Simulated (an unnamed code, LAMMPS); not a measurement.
# Liquid Cu37Al22Si42 (at. %) at 1600 K (79 atoms): cost and accuracy of settings

Aim: see how far forces, energy and pressure of liquid Cu37Al22Si42 (at. %) at 1600 K (79 atoms) move when the settings change, and what each change costs. A setting counts as converged where the r.m.s. difference of forces stays under 1 % of the r.m.s. force.

Program: the unnamed code. Level of theory: Kohn-Sham DFT, PBE, PAW (set soft_2), plane waves. Results are calculated unless marked as measured.

## 1. The starting structure

The cell holds 79 atoms: 29 Cu, 17 Al and 33 Si. Cell: a = 11.350 Å, b = 11.350 Å, c = 11.350 Å, α = 90.0°, β = 90.0°, γ = 90.0°. 79 atoms (29 Cu, 17 Al, 33 Si) placed at random at 4.03 g/cm³, melted at 2000 K for 10 ps at fixed volume with the MEAM Al-Si-Mg-Cu-Fe potential (Jelinek et al., Phys. Rev. B 85, 245102 (2012)). Snapshot at the end of a hold of 10 ps at 1600 K and zero pressure.

Limits known from the start: The network of bonds at the start is that of the classical potential that made the cell, and needn't be the one that DFT or experiment would give. Only the Γ point is sampled in the main run, in a cell whose shortest periodic width is 11 Å.

## 2. How the cell was made

A classical potential makes the cell.

This step: classical MD, MEAM Al-Si-Mg-Cu-Fe potential (Jelinek et al., Phys. Rev. B 85, 245102 (2012)) (LAMMPS 22 Jul 2025 - Update 4).

File in.lmp:

```
# melt-quench of Cu29Al17Si33
units metal
atom_style atomic
boundary p p p
region box block 0 10.9960 0 10.9960 0 10.9960
create_box 3 box
mass 1 63.5460   # Cu
mass 2 26.9815   # Al
mass 3 28.0850   # Si
create_atoms 1 random 29 727523 NULL overlap 1.85 maxtry 2000
create_atoms 2 random 17 727530 NULL overlap 1.85 maxtry 2000
create_atoms 3 random 33 727537 NULL overlap 1.85 maxtry 2000
pair_style meam
pair_coeff * * library.meam AlS SiS MgS CuS FeS AlSiMgCuFe.meam CuS AlS SiS
neigh_modify delay 0 every 1 check yes
thermo_style custom step time temp pe press density
thermo_modify norm yes
timestep 0.002
thermo 100
min_style cg
minimize 1e-4 1e-4 200 2000
reset_timestep 0
velocity all create 2000 727524 mom yes dist gaussian
fix lim all nve/limit 0.05
fix lan all langevin 2000 2000 0.2 727525 zero yes
thermo 500
run 1000 post no
unfix lim
unfix lan
thermo 833
fix md all nvt temp 2000 2000 0.2
run 5000 post no
unfix md
thermo 833
# [... 15 lines left out ...]
thermo 1250
fix md all npt temp 300 300 0.2 iso 0 0 2
run 2500 post no
unfix md
thermo 100
min_style cg
minimize 0 1e-3 2000 20000
write_dump all custom glass.dump id type xs ys zs modify sort id
```

The run is started by

```sh
lmp -in in.lmp -log none -nocite
```

Numbers of over 12 decimals in the logs are rounded to 6 here.

Log:

```text
LAMMPS (22 Jul 2025 - Update 4)
Created orthogonal box = (0 0 0) to (10.996 10.996 10.996)
Created 29 atoms
Created 17 atoms
Created 33 atoms
   Step          Time           Temp          PotEng         Press         Density
         0   0              0             -1.4495657      582919.47      4.0318381
        52   0.104          0             -3.5994724     -4602.7872      4.0318381
Minimization stats:
  Stopping criterion = energy tolerance
  Energy initial, next-to-last, final =
     -1.44956572773249  -3.59928173067418  -3.59947237041847
  Force two-norm initial, final = 153.12663 3.9479749
  Iterations, force evaluations = 52 92
   Step          Time           Temp          PotEng         Press         Density
         0   0              2000          -3.5994724      11596.807      4.0318381
       500   1              1924.7991     -3.4190692      61209.515      4.0318381
[... 27 lines left out ...]
== T1600: mean square displacement over the hold 27.68 A^2
   Step          Time           Temp          PotEng         Press         Density
[... 12 lines left out ...]
   Step          Time           Temp          PotEng         Press         Density
[... 3 lines left out ...]
     29000   58             322.32406     -3.7766597     -11483.226      4.1779194
   Step          Time           Temp          PotEng         Press         Density
     29000   58             322.32406     -3.7766597     -11483.226      4.1779194
     29100   58.2           322.32406     -3.8186227     -19061.218      4.1779194
     29141   58.282         322.32406     -3.8186488     -18797.698      4.1779194
Minimization stats:
  Stopping criterion = force tolerance
  Energy initial, next-to-last, final =
     -3.77665971223814  -3.81864875229247   -3.8186487525716
  Force two-norm initial, final = 8.022415 0.00081512511
  Iterations, force evaluations = 141 411
```

## 3. Plane-wave single point

The first run fixes the reference, at a cutoff of 420 eV.

File input.yaml:

```yaml
crystal:
  lattice:
    - [11.34996, 0.0, 0.0]
    - [0.0, 11.34996, 0.0]
    - [0.0, 0.0, 11.34996]
  atoms:
    - { symbol: Cu, position: [0.6336, 0.5034, 0.55234] }
    - { symbol: Cu, position: [0.87342, 0.70163, 0.70398] }
    - { symbol: Cu, position: [0.84452, 0.54371, 0.48596] }
    - { symbol: Cu, position: [0.61306, 0.03037, 0.76209] }
    - { symbol: Cu, position: [0.37982, 0.79786, 0.02666] }
    - { symbol: Cu, position: [0.36302, 0.37203, 0.05269] }
    - { symbol: Cu, position: [0.10973, 0.64294, 0.65702] }
    - { symbol: Cu, position: [0.24204, 0.74333, 0.91508] }
    - { symbol: Cu, position: [0.33742, 0.36746, 0.76033] }
    - { symbol: Cu, position: [0.54149, 0.853, 0.2851] }
    - { symbol: Cu, position: [0.48001, 0.03752, 0.34622] }
    - { symbol: Cu, position: [0.46335, 0.34655, 0.44133] }
    - { symbol: Cu, position: [0.62859, 0.42977, 0.36431] }
    - { symbol: Cu, position: [0.09553, 0.12992, 0.37186] }
    - { symbol: Cu, position: [0.2706, 0.14005, 0.72548] }
    - { symbol: Cu, position: [0.5922, 0.00236, 0.98304] }
    - { symbol: Cu, position: [0.17553, 0.06324, 0.08347] }
    - { symbol: Cu, position: [0.71651, 0.12032, 0.56826] }
    - { symbol: Cu, position: [0.19157, 0.44192, 0.56189] }
    - { symbol: Cu, position: [0.74335, 0.01937, 0.09827] }
    - { symbol: Cu, position: [0.65752, 0.84508, 0.47315] }
    - { symbol: Cu, position: [0.98015, 0.91138, 0.9628] }
    - { symbol: Cu, position: [0.33914, 0.72104, 0.21428] }
    - { symbol: Cu, position: [0.65096, 0.55193, 0.81503] }
    - { symbol: Cu, position: [0.77682, 0.3496, 0.98105] }
    - { symbol: Cu, position: [0.93346, 0.7523, 0.26824] }
    - { symbol: Cu, position: [0.76378, 0.34004, 0.21959] }
    - { symbol: Cu, position: [0.47714, 0.82508, 0.69933] }
    - { symbol: Cu, position: [0.21015, 0.90844, 0.56234] }
    - { symbol: Al, position: [0.66294, 0.73659, 0.6776] }
    - { symbol: Al, position: [0.79814, 0.31067, 0.44998] }
    - { symbol: Al, position: [0.13331, 0.38856, 0.11761] }
    - { symbol: Al, position: [0.81278, 0.09748, 0.89611] }
    - { symbol: Al, position: [0.97587, 0.41508, 0.91092] }
    - { symbol: Al, position: [0.92418, 0.5284, 0.13031] }
    - { symbol: Al, position: [0.66924, 0.76422, 0.12673] }
    - { symbol: Al, position: [0.47295, 0.57881, 0.06476] }
    - { symbol: Al, position: [0.91206, 0.26445, 0.6933] }
    - { symbol: Al, position: [0.72479, 0.00227, 0.31368] }
    - { symbol: Al, position: [0.90653, 0.16779, 0.24314] }
    - { symbol: Al, position: [0.06652, 0.12514, 0.86205] }
    - { symbol: Al, position: [0.07274, 0.09749, 0.59556] }
    - { symbol: Al, position: [0.67982, 0.2978, 0.73821] }
    - { symbol: Al, position: [0.81747, 0.4949, 0.72313] }
    - { symbol: Al, position: [0.85184, 0.92222, 0.62111] }
    - { symbol: Al, position: [0.77872, 0.75285, 0.89979] }
    - { symbol: Si, position: [0.70769, 0.54549, 0.05225] }
    - { symbol: Si, position: [0.2983, 0.89863, 0.81902] }
    - { symbol: Si, position: [0.59976, 0.18756, 0.26792] }
    - { symbol: Si, position: [0.88501, 0.78943, 0.09774] }
    - { symbol: Si, position: [0.27272, 0.57832, 0.41573] }
    - { symbol: Si, position: [0.8845, 0.0481, 0.4436] }
    - { symbol: Si, position: [0.38891, 0.01889, 0.01192] }
    - { symbol: Si, position: [0.28527, 0.20923, 0.94965] }
    - { symbol: Si, position: [0.50338, 0.71658, 0.49257] }
    - { symbol: Si, position: [0.3061, 0.10394, 0.25048] }
    - { symbol: Si, position: [0.40032, 0.29772, 0.23135] }
    - { symbol: Si, position: [0.16457, 0.85571, 0.12495] }
    - { symbol: Si, position: [0.0274, 0.74596, 0.86922] }
    - { symbol: Si, position: [0.51302, 0.43858, 0.86506] }
    - { symbol: Si, position: [0.2347, 0.2814, 0.40528] }
    - { symbol: Si, position: [0.32158, 0.59125, 0.80269] }
    - { symbol: Si, position: [0.40394, 0.49293, 0.59112] }
    - { symbol: Si, position: [0.33863, 0.85448, 0.37484] }
    - { symbol: Si, position: [0.75134, 0.6252, 0.29083] }
    - { symbol: Si, position: [0.11182, 0.87883, 0.36229] }
    - { symbol: Si, position: [0.94388, 0.72831, 0.4686] }
    - { symbol: Si, position: [0.46204, 0.18838, 0.78487] }
    - { symbol: Si, position: [0.1518, 0.59981, 0.04232] }
    - { symbol: Si, position: [0.31301, 0.73917, 0.61069] }
    - { symbol: Si, position: [0.53033, 0.23412, 0.01023] }
    - { symbol: Si, position: [0.09846, 0.66399, 0.27679] }
    - { symbol: Si, position: [0.96359, 0.96791, 0.23242] }
    - { symbol: Si, position: [0.09306, 0.43107, 0.73269] }
    - { symbol: Si, position: [0.54791, 0.99248, 0.55078] }
    - { symbol: Si, position: [0.48966, 0.56381, 0.29807] }
    - { symbol: Si, position: [0.96871, 0.17701, 0.05522] }
    - { symbol: Si, position: [0.51921, 0.75414, 0.89066] }
    - { symbol: Si, position: [0.36107, 0.13106, 0.54727] }
kpoints:
  mp_grid: { grid: [1, 1, 1] }
hamiltonian:
  xc: pbe
scf:
  occupations: { method: fermi_dirac, width: 0.05 }
output:
  forces: true
  stress: true
  populations: true
  dos:
    method: { smearing: { sigma: 0.08 } }
    de: 0.1
    projected: { site_lists: { Al: [Al], Cu: [Cu], Si: [Si] } }
  eigenvalues: true
  write_density: true
  write_potential: true
  volumetric_format: npy
  elf: true
```

The run is started by

```sh
dft run input.yaml --threads 8 --pin off --max-ram 15872MiB --backend cpu --events-out ev --progress --plain --runs-dir out
```

Log:

```text
Engine: dft, x86_64-unknown-linux-gnu
Pseudopotentials: kind: paw
Pseudopotential: Cu, paw, valence charge 19, recommended cutoff 420 eV (normal), Cu.paw
Pseudopotential: Al, paw, valence charge 3, recommended cutoff 420 eV (normal), Al.paw
Pseudopotential: Si, paw, valence charge 4, recommended cutoff 420 eV (normal), Si.paw
[... 5 lines on functional and potentials left out ...]
Crystal: 79 atoms, lattice volume = 1462.120 Å³
Basis set: ecut = 420 eV, 28425 PW (Γ), exchange–correlation on 160×160×160 points (8 copies of the dense FFT grid, shifted against one another)
Bands: 446, of which v1, the nominal top of the filled ones, is band 367 counted from 1 (366 counted from 0)
Symmetry: 1 space group operations
Space group: P1 (ITA 1), of the structure as read, at distance tolerance 1.1e-4 Å
k-points: 1
[... 7 lines on functional and potentials left out ...]
Initial density: superposition of atomic densities (neutral atoms: chi_scale 0, normalization atom), corrected by the library's trained network
Initial wavefunctions: pseudopotential atomic-orbital guess
Functional: x = pbe(κ = 0.804, μ = 0.219515), c = pbe(β = 0.066725)
SCF iter   1: F=—  HF=-222210.296811 eV  |F-HF|=—  |Δ(HF+E_count)|=         —  Δρ=5.31e-3  dr2=1.48e0  ethr=1.77e-3  ⟨swp⟩=5.0  Hψ=1683  notcnv=0  defer=36
preconditioner: auto → Kerker (q_TF=auto, 2.432 Å⁻¹)  [metal: Δε(μ)=0.049 eV  Ē_g=5.973 eV  σ=0.050 eV  W_gap=0.24  n_scr=364 (ndim 8)  ℏωp=21.8 eV  f_vac=0.008  D(μ)=37.53/eV (n_scr^D=250)]
SCF iter   2: F=—  HF=-222210.164356 eV  |F-HF|=—  |Δ(HF+E_count)|=   1.32e-1  Δρ=3.12e-3  dr2=6.42e-1  ethr=2.02e-4  ⟨swp⟩=1.0  Hψ=513  notcnv=0  defer=36
SCF iter   3: F=—  HF=-222210.074851 eV  |F-HF|=—  |Δ(HF+E_count)|=   8.95e-2  Δρ=2.63e-3  dr2=9.98e-2  ethr=8.75e-5  ⟨swp⟩=2.0  Hψ=659  notcnv=0  defer=36
SCF iter   4: F=—  HF=-222210.058247 eV  |F-HF|=—  |Δ(HF+E_count)|=   1.66e-2  Δρ=5.30e-4  dr2=1.03e-2  ethr=1.36e-5  ⟨swp⟩=2.0  Hψ=762  notcnv=0  defer=36
SCF iter   5: F=—  HF=-222210.057502 eV  |F-HF|=—  |Δ(HF+E_count)|=   7.45e-4  Δρ=2.15e-4  dr2=2.17e-3  ethr=1.40e-6  ⟨swp⟩=2.0  Hψ=560  notcnv=0  defer=36
SCF iter   6: F=—  HF=-222210.057500 eV  |F-HF|=—  |Δ(HF+E_count)|=   1.70e-6  Δρ=2.13e-4  dr2=7.44e-4  ethr=2.95e-7  ⟨swp⟩=2.0  Hψ=757  notcnv=0  defer=36
SCF iter   7: F=—  HF=-222210.057455 eV  |F-HF|=—  |Δ(HF+E_count)|=   4.50e-5  Δρ=1.04e-4  dr2=3.02e-4  ethr=1.01e-7  ⟨swp⟩=2.0  Hψ=753  notcnv=0  defer=36
SCF iter   8: F=—  HF=-222210.057455 eV  |F-HF|=—  |Δ(HF+E_count)|=   4.66e-7  Δρ=3.87e-5  dr2=6.89e-5  ethr=4.12e-8  ⟨swp⟩=2.0  Hψ=506  notcnv=0  defer=36
SCF iter   9: F=—  HF=-222210.055916 eV  |F-HF|=—  |Δ(HF+E_count)|=   1.54e-3  Δρ=3.39e-5  dr2=2.56e-5  ethr=9.38e-9  ⟨swp⟩=2.0  Hψ=734  notcnv=0  defer=41
SCF iter  10: F=—  HF=-222210.055920 eV  |F-HF|=—  |Δ(HF+E_count)|=   3.66e-6  Δρ=3.20e-5  dr2=1.41e-5  ethr=3.49e-9  ⟨swp⟩=2.0  Hψ=774  notcnv=0  defer=41
SCF iter  11: F=—  HF=-222210.055920 eV  |F-HF|=—  |Δ(HF+E_count)|=   2.39e-7  Δρ=7.72e-6  dr2=1.74e-6  ethr=1.92e-9  ⟨swp⟩=2.0  Hψ=696  notcnv=0  defer=41
SCF iter  12: F=—  HF=-222210.055920 eV  |F-HF|=—  |Δ(HF+E_count)|=   4.63e-7  Δρ=6.48e-6  dr2=6.41e-7  ethr=2.37e-10  ⟨swp⟩=2.0  Hψ=629  notcnv=0  defer=41
SCF iter  13: F=—  HF=-222210.055920 eV  |F-HF|=—  |Δ(HF+E_count)|=   5.76e-8  Δρ=4.60e-6  dr2=2.51e-7  ethr=8.73e-11  ⟨swp⟩=2.0  Hψ=774  notcnv=0  defer=41
SCF iter  14: F=-222210.055920 eV  HF=-222210.055920 eV  |F-HF|=1.75e-8  |Δ(HF+E_count)|=   1.36e-8  Δρ=1.18e-6  dr2=3.80e-8  ethr=1.36e-11  ⟨swp⟩=16.0  Hψ=3412  notcnv=0
SCF 1 converged in 14 iterations: F = -222210.055920 eV  dr2 = 3.80e-8
  greatest PAW one-centre occupation: 1.000 electrons in one spin orbital (limit 2), on the Cu atom at site 6 (counted from 0), in its partial waves of l = 0
SCF converged after 14 iterations
Free energy (F): -222210.055920 eV
Harris-Foulkes:  -222210.055920 eV  (|F-HF|=1.75e-8)
Internal energy: -222209.729748 eV  (E = F + TS)
E sigma→0 (E₀):  -222209.892834 eV
Entropy (-TS):   -0.326172 eV (-4.129 meV/atom)
Fermi energy:    8.084549 eV
--- Per-component energies (eV) ---
  E_band       = -14826.688267
  E_kinetic    = 10273.719466
  E_local      = -192475.186363  (includes V_loc(G=0)·N_el)
  E_nonlocal   = 12338.378065
  E_hartree    = 86795.784850
  E_xc         = -5024.318390
  E_vxc        = -5291.197225  (∫ρ·V_xc dr)
  E_paw        = -73084.974056  (= ΣΔE_a)
  E_vpaw       = -13263.954355  (= ΣTr[D̂ρ^β])
  E_aug_tail   = 0.008428  (compensation charges beyond the density's cutoff)
  E_ewald      = -61033.141748
  E_smearing   = -0.326172  (= −TS)
  E_closure    = -0.000000  (closes the sum)
  Σ components = -222210.055920   (vs F -222210.055920, Δ=0.00e0)
--- Forces (eV/Å), atoms counted from 1 ---
  atom   1  Cu    -0.46751815     0.29448189     1.23530844
  atom   2  Cu     0.92694664     0.63279856    -0.17622608
  atom   3  Cu    -0.35217590    -0.19667532     0.06435857
  atom   4  Cu     0.26178731     0.19880351    -0.50257777
  atom   5  Cu     1.82214864     1.46564357     1.72411100
  atom   6  Cu    -0.02534719     0.39649296    -0.57708312
  atom   7  Cu    -0.11459747    -0.01821348     0.10098269
  atom   8  Cu    -3.33584002    -1.88391939    -0.90105759
  atom   9  Cu    -0.44931543     0.47452341     0.14470948
  atom  10  Cu     0.05506223    -1.17418325    -0.10910025
  atom  11  Cu    -0.35605152     0.37578830     0.90863533
  atom  12  Cu    -1.01939768    -0.47272797     0.12815998
  atom  13  Cu     1.11563137     0.01914172    -1.31325564
  atom  14  Cu    -0.06469688    -0.37169447    -0.08824111
[...]
atom  78  Si     1.15553099     0.01730877    -0.80912299
  atom  79  Si     0.42060472     0.12614289    -0.64893791
  max |Σ_I F_I| component: 3.37e-5 eV/Å
--- Stress (GPa, compression-positive) ---
       -5.856167       0.292908      -0.302455
        0.292908      -6.297914       0.055714
       -0.302455       0.055714      -3.691763
  P = ⅓ Tr σ = -5.2819 GPa (-52.819 kbar)
--- Band table (eV) ---
  k-point 0: bands = ["-106.1403", "-105.6640", "-105.5138", "-105.3508", [... 430 levels ...], "11.6968", "11.7330", "11.8048", "11.8324", "11.9026", "11.9809", "12.0472", "12.1322", "12.1383", "12.2118", "12.2732", "12.3246"]
--- Löwdin populations: 79 sites ---
  site symbol       q [e]
     0     Cu     18.5535
     1     Cu     18.4050
     2     Cu     18.4984
[...]
78     Si      4.1725
  spilling = 0.007402 (of n_electrons = 734.000000)
```

The job ended after 6.3 s (8 threads of AMD EPYC 9R45, shared host; peak memory 2.2 GiB).

Reading the cycles: dr2 is the Hartree energy of the density residual (eV), the measure of convergence; HF is the Harris–Foulkes estimate of the energy, which meets the free energy F at convergence.

The run gave:

- free energy: -222210.0559 eV
- free energy per atom: -2812.7855 eV/atom
- SCF cycles: 14
- pressure: -5.282 GPa
- r.m.s. force component: 0.7601 eV/Å
- longest force: 3.936 eV/Å
- Fermi energy: 8.085 eV
- levels partly filled by over 2 per cent: 8
- spilling of the projection: 0.007402

The r.m.s. force component of 0.76 eV/Å and the pressure of -5.3 GPa set the scale for the differences below.

## 4. K-mesh 2×2×2

A denser mesh tests the sampling of the Brillouin zone.

input.yaml, the sections that differ from step 3:

```yaml
kpoints:
  mp_grid: { grid: [2, 2, 2] }
output:
  forces: true
  stress: true
  populations: intrinsic
  dos:
    method: { smearing: { sigma: 0.1 } }
    de: 0.1
    projected: { site_lists: { Al: [Al], Cu: [Cu], Si: [Si] } }
  eigenvalues: true
# crystal, hamiltonian, scf: as in step 3
```

Log:

```text
[...]
Crystal: 79 atoms, lattice volume = 1462.120 Å³
Basis set: ecut = 420 eV, 28425 PW (Γ), exchange–correlation on 160×160×160 points (8 copies of the dense FFT grid, shifted against one another)
Bands: 446, of which v1, the nominal top of the filled ones, is band 367 counted from 1 (366 counted from 0)
Symmetry: 1 space group operations
[...]
k-points: 8
[...]
SCF iter   1: F=—  HF=-222211.471625 eV  |F-HF|=—  |Δ(HF+E_count)|=         —  Δρ=2.66e-3  dr2=3.37e-1  ethr=1.77e-3  ⟨swp⟩=5.2  Hψ=13642  notcnv=0  defer=256
[...]
SCF iter  12: F=—  HF=-222211.451420 eV  |F-HF|=—  |Δ(HF+E_count)|=   1.86e-7  Δρ=3.22e-6  dr2=1.73e-7  ethr=8.29e-11  ⟨swp⟩=2.0  Hψ=5936  notcnv=0  defer=313
SCF iter  13: F=-222211.451420 eV  HF=-222211.451420 eV  |F-HF|=2.67e-8  |Δ(HF+E_count)|=   2.11e-8  Δρ=1.69e-6  dr2=4.72e-8  ethr=1.36e-11  ⟨swp⟩=11.9  Hψ=17148  notcnv=0
SCF 1 converged in 13 iterations: F = -222211.451420 eV  dr2 = 4.72e-8
[...]
SCF converged after 13 iterations
Free energy (F): -222211.451420 eV
[...]
Internal energy: -222211.147386 eV  (E = F + TS)
E sigma→0 (E₀):  -222211.299403 eV
Entropy (-TS):   -0.304034 eV (-3.849 meV/atom)
Fermi energy:    7.988745 eV
[...]
Σ components = -222211.451420   (vs F -222211.451420, Δ=0.00e0)
--- Forces (eV/Å), atoms counted from 1 ---
  atom   1  Cu    -0.45682060     0.36944629     1.30977016
  atom   2  Cu     0.88785851     0.55193114    -0.11517552
  atom   3  Cu    -0.40445853    -0.02258443     0.12677153
  atom   4  Cu     0.06448839     0.19155088    -0.43935536
[...]
atom  79  Si     0.20801610     0.06424942    -0.90072847
  max |Σ_I F_I| component: 1.80e-5 eV/Å
--- Stress (GPa, compression-positive) ---
       -5.568648      -0.125187      -0.128155
       -0.125187      -6.479288       0.041947
       -0.128155       0.041947      -4.838965
  P = ⅓ Tr σ = -5.6290 GPa (-56.290 kbar)
--- Band table (eV; the first three rows and the last of 8) ---
[...]
--- intrinsic populations: 79 sites ---
  site symbol       q [e]
     0     Cu     18.5995
     1     Cu     18.4397
     2     Cu     18.5452
[...]
78     Si      4.3134
  spilling = 0.000000 (of n_electrons = 734.000000)
```

Wall time 50 s (8 threads); peak memory 12 GiB; 5.5 min of CPU time.

The program notes that it cut back its work space to fit the memory limit.

Forces differ from the reference by 154 meV/Å r.m.s., 20 % of their size, far over a tolerance of 1 %; the energy by -18 meV/atom and the pressure by -0.35 GPa. It took 50 s and 13 cycles; the reference's time can't be set against it, since the two runs asked for unlike analyses. This is the tighter run, so the reference isn't converged in this setting (nor is this run shown to be).

(Part 1 of 3 ends here.)

[Logs are printed without paths, hosts, clocks, repeated set-up lines and the standing remarks that a program may print on its own settings, such as how far it seeks lower states.]

[Hosts, paths, dates, database ids (printed as entryN), source tags and the programs' standing remarks are cut or masked in the printed files.]
